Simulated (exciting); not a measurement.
# Core excitons at the Cl K edge of SrClF, part 3 of 3

Aim: the Cl K absorption edge of SrClF with the electron–hole interaction treated explicitly, and what each term of the kernel does.

exciting sodium; X-ray absorption, core-level Bethe-Salpeter equation, exchange and statically screened direct term, Tamm-Dancoff, all-electron LAPW+lo LDA.

So far. Step 5 (Independent particles): Maxima (height): 3.9 eV (0.41), 5.7 eV (0.28), 7.8 eV (0.23), 10.6 eV (0.26) and 14.8 eV (0.25); 1 lower ones aren't listed. Against the singlet run the r.m.s. difference is 85 %. Moving the earlier curve by +3.1 eV leaves 45 %. The highest maximum lies at 3.9 eV (0.41), against 0.1 eV (1.00). Step 6 (Exchange alone): Maxima (height): 3.9 eV (0.41), 5.7 eV (0.28), 7.8 eV (0.23), 10.6 eV (0.26) and 14.8 eV (0.25); 1 lower ones aren't listed.

## (8) Coarser mesh

Changed against the first singlet run: k mesh from 3×3×2 to 2×2×1.

File input.xml:

```
<input>
  <title>SrClF</title>
  <structure speciespath="." autormt="false" epslat="1.0e-5">
    <crystal>
      <basevect>7.7968210162 0.0000000000 0.0000000000</basevect>
      <basevect>0.0000000000 7.7968210162 0.0000000000</basevect>
      <basevect>0.0000000000 0.0000000000 13.1485254001</basevect>
    </crystal>
    <species speciesfile="Sr.xml" rmt="2.464">
      <atom coord="0.0000000000 0.5000000000 0.7985000000"/>
      <atom coord="0.5000000000 0.0000000000 0.2015000000"/>
    </species>
    <species speciesfile="Cl.xml" rmt="2.300">
      <atom coord="0.0000000000 0.5000000000 0.3571000000"/>
      <atom coord="0.5000000000 0.0000000000 0.6429000000"/>
    </species>
    <species speciesfile="F.xml" rmt="2.108">
      <atom coord="0.5000000000 0.5000000000 0.0000000000"/>
      <atom coord="0.0000000000 0.0000000000 0.0000000000"/>
    </species>
  </structure>
  <groundstate do="skip" xctype="LDA_PW" ngridk="4 4 2" rgkmax="7" gmaxvr="14" nempty="8" swidth="0.001" maxscl="100" epsengy="1e-5"/>
  <xs xstype="BSE" ngridk="2 2 1" ngridq="2 2 1" vkloff="0.097 0.273 0.493" rgkmax="7" nempty="54" gqmax="3" lmaxapwwf="5" lmaxemat="2" broad="0.01654" tevout="true">
    <energywindow intv="100.174 101.791" points="439"/>
    <screening screentype="full" nempty="83"/>
    <BSE xas="true" xasspecies="2" xasatom="1" xasedge="K" bsetype="singlet" nstlxas="1 50"/>
    <qpointset>
      <qpoint>0 0 0</qpoint>
    </qpointset>
    <plan>
      <doonly task="xsgeneigvec"/>
      <doonly task="writepmatxs"/>
      <doonly task="scrgeneigvec"/>
      <doonly task="scrwritepmat"/>
      <doonly task="screen"/>
      <doonly task="scrcoulint"/>
      <doonly task="exccoulint"/>
    </plan>
  </xs>
</input>
```

File input.xml for the last start (plan only):

```
  <plan>
    <doonly task="bse"/>
  </plan>
```

Command:

```
$ OMP_NUM_THREADS=1 mpirun -n 4 exciting
$ OMP_NUM_THREADS=4 exciting
```

Numbers of over 12 decimals in the logs are rounded to 6 here.

The program printed:

```text
| EXCITING SODIUM started for task xsgeneigvec ( 301)                          =
One-shot GS runs for BSE calculations
One-shot GS runs for k+qmt/2 grids
Info(xsgeneigvec): Generating eigenvectors for Q-point      1
Info(xsgeneigvec): Generation of eigenvectors finished
| EXCITING SODIUM started for task writepmatxs ( 320)                          =
Info(writepmatxs): Momentum matrix elements finished
| EXCITING SODIUM started for task scrgeneigvec ( 401)                         =
One-shot GS runs for BSE calculations
One-shot GS runs for k+qmt/2 grids
[...]
Info(setup_bse_block): Setting up RR part of hamiltonian
Info(setup_bse_block): Singlet spin state
Info(bse): Diagonalizing RR Hamiltonian (TDA)
Info(bse): Invoking Lapack routine ZHEEVR
       400 eigen solutions found in the interval:
         i1=       1 i2=     400
Info(bse): Writing excition energies and oscillator strengths to text file.
Info(makespectrum_dist): Making spectrum using formula for coupling with time reversed AR basis.
Info(makespectrum_dist): Using formalism for vanishing momentum transfer.
Info(writederived): Writing quantities derived from the macroscopic dielectric function.
Info(bselauncher): Spectrum finished for iqmt=  1
Info(bselauncher): All done for BSE type singlet
```

Elapsed: 2.4 min, on 4 MPI ranks of Arm Neoverse V1, shared host.

Wall time by task: xsgeneigvec 4.6 s, writepmatxs 4.4 s, scrgeneigvec 3.1 s, scrwritepmat 4.1 s, screen 17 s, scrcoulint 15 s, exccoulint 94 s, bse 0.9 s.

These settings are cheaper. Against the singlet run the r.m.s. difference is 16 %. The highest maximum lies at 0.1 eV (1.15), against 0.1 eV (1.00). The first bright state moves from -0.27 to -0.98 eV. The lowest bare transition of this run lies at 1.06 eV, against 0.37. A coarse mesh samples few band energies, and it inflates the long-range part of the attraction.

```csv
E (eV),first run,this run
-4.0,0.02,0.02
-3.0,0.03,0.04
-2.0,0.07,0.08
-1.0,0.21,0.27
0.0,0.96,1.11
1.0,0.59,0.55
2.0,0.32,0.29
3.0,0.24,0.19
4.0,0.20,0.14
5.0,0.18,0.12
6.0,0.14,0.16
7.0,0.15,0.14
8.0,0.14,0.15
9.0,0.18,0.18
10.0,0.12,0.11
11.0,0.12,0.12
12.0,0.16,0.15
13.0,0.17,0.19
14.0,0.14,0.20
15.0,0.11,0.20
16.0,0.14,0.17
17.0,0.12,0.12
18.0,0.11,0.12
19.0,0.12,0.14
```

## (9) The levels of theory side by side

```csv
level,curve passes 0.15 (eV),highest maximum (eV),its height
IP,1.6,3.9,0.41
RPA,1.6,3.9,0.41
singlet,-1.2,0.1,1.00
```

```csv
E (eV),IP,RPA,singlet
-4.0,0.01,0.01,0.02
-3.0,0.01,0.01,0.03
-2.0,0.01,0.01,0.07
-1.0,0.02,0.02,0.21
0.0,0.03,0.03,0.96
1.0,0.08,0.08,0.59
2.0,0.23,0.23,0.32
3.0,0.40,0.40,0.24
4.0,0.41,0.41,0.20
5.0,0.30,0.30,0.18
6.0,0.27,0.27,0.14
7.0,0.21,0.21,0.15
8.0,0.22,0.22,0.14
9.0,0.14,0.14,0.18
10.0,0.19,0.19,0.12
11.0,0.24,0.24,0.12
12.0,0.12,0.12,0.16
13.0,0.15,0.15,0.17
14.0,0.19,0.19,0.14
15.0,0.24,0.24,0.11
16.0,0.18,0.18,0.14
17.0,0.16,0.16,0.12
18.0,0.19,0.19,0.11
19.0,0.18,0.18,0.12
```

## (10) Summary of results

```yaml
absorber_and_edge: Cl K, atom 3
surroundings: 1 Sr at 3.07 Å, 4 Sr at 3.11 Å, 4 F at 3.23 Å and 4 Cl at 3.53 Å (13-fold, site symmetry 4mm)
first_bright_state: -0.27 eV from the Kohn–Sham onset, on this mesh
highest_maximum: 0.1 eV
cost_of_the_bse_run: 12 min on 4 MPI ranks of Arm Neoverse V1, shared host; the last task ran on as many threads
```

What this shows: Is a core exciton bound? Undecided on this mesh: the first bright state (over 5 % of the brightest) lies at -0.27 eV from the Kohn–Sham onset and at -0.64 eV from the lowest bare transition of its own mesh; weaker or dark states reach down to -1.32 eV. Exchange alone changes the independent-particle spectrum by 0.1 % r.m.s. With 18 k points the binding energies are rough, and fine structure above the first lines is partly noise of the mesh. The kernel cutoff is low for a compact core orbital, so the effect of exchange is a lower bound. The zero comes from the unshifted 4×4×2 ground-state mesh; it is exact only where the band minimum lies on that mesh. The Kohn–Sham onset, 2738 eV, is no photon energy: the scale needs a rigid shift. Bands and screening come from semilocal DFT, whose small gap overscreens. Vibrations and energy-dependent lifetimes are left out. The structure is a published determination, not relaxed.

[Banner, clock and machine lines of the logs are left out without a mark of their own.]

[Logs are printed without paths, hosts, clocks, repeated set-up lines and the standing remarks that a program may print on its own settings, such as how far it seeks lower states.]

[Hosts, paths, dates, database ids (printed as entryN), source tags and the programs' standing remarks are cut or masked in the printed files.]
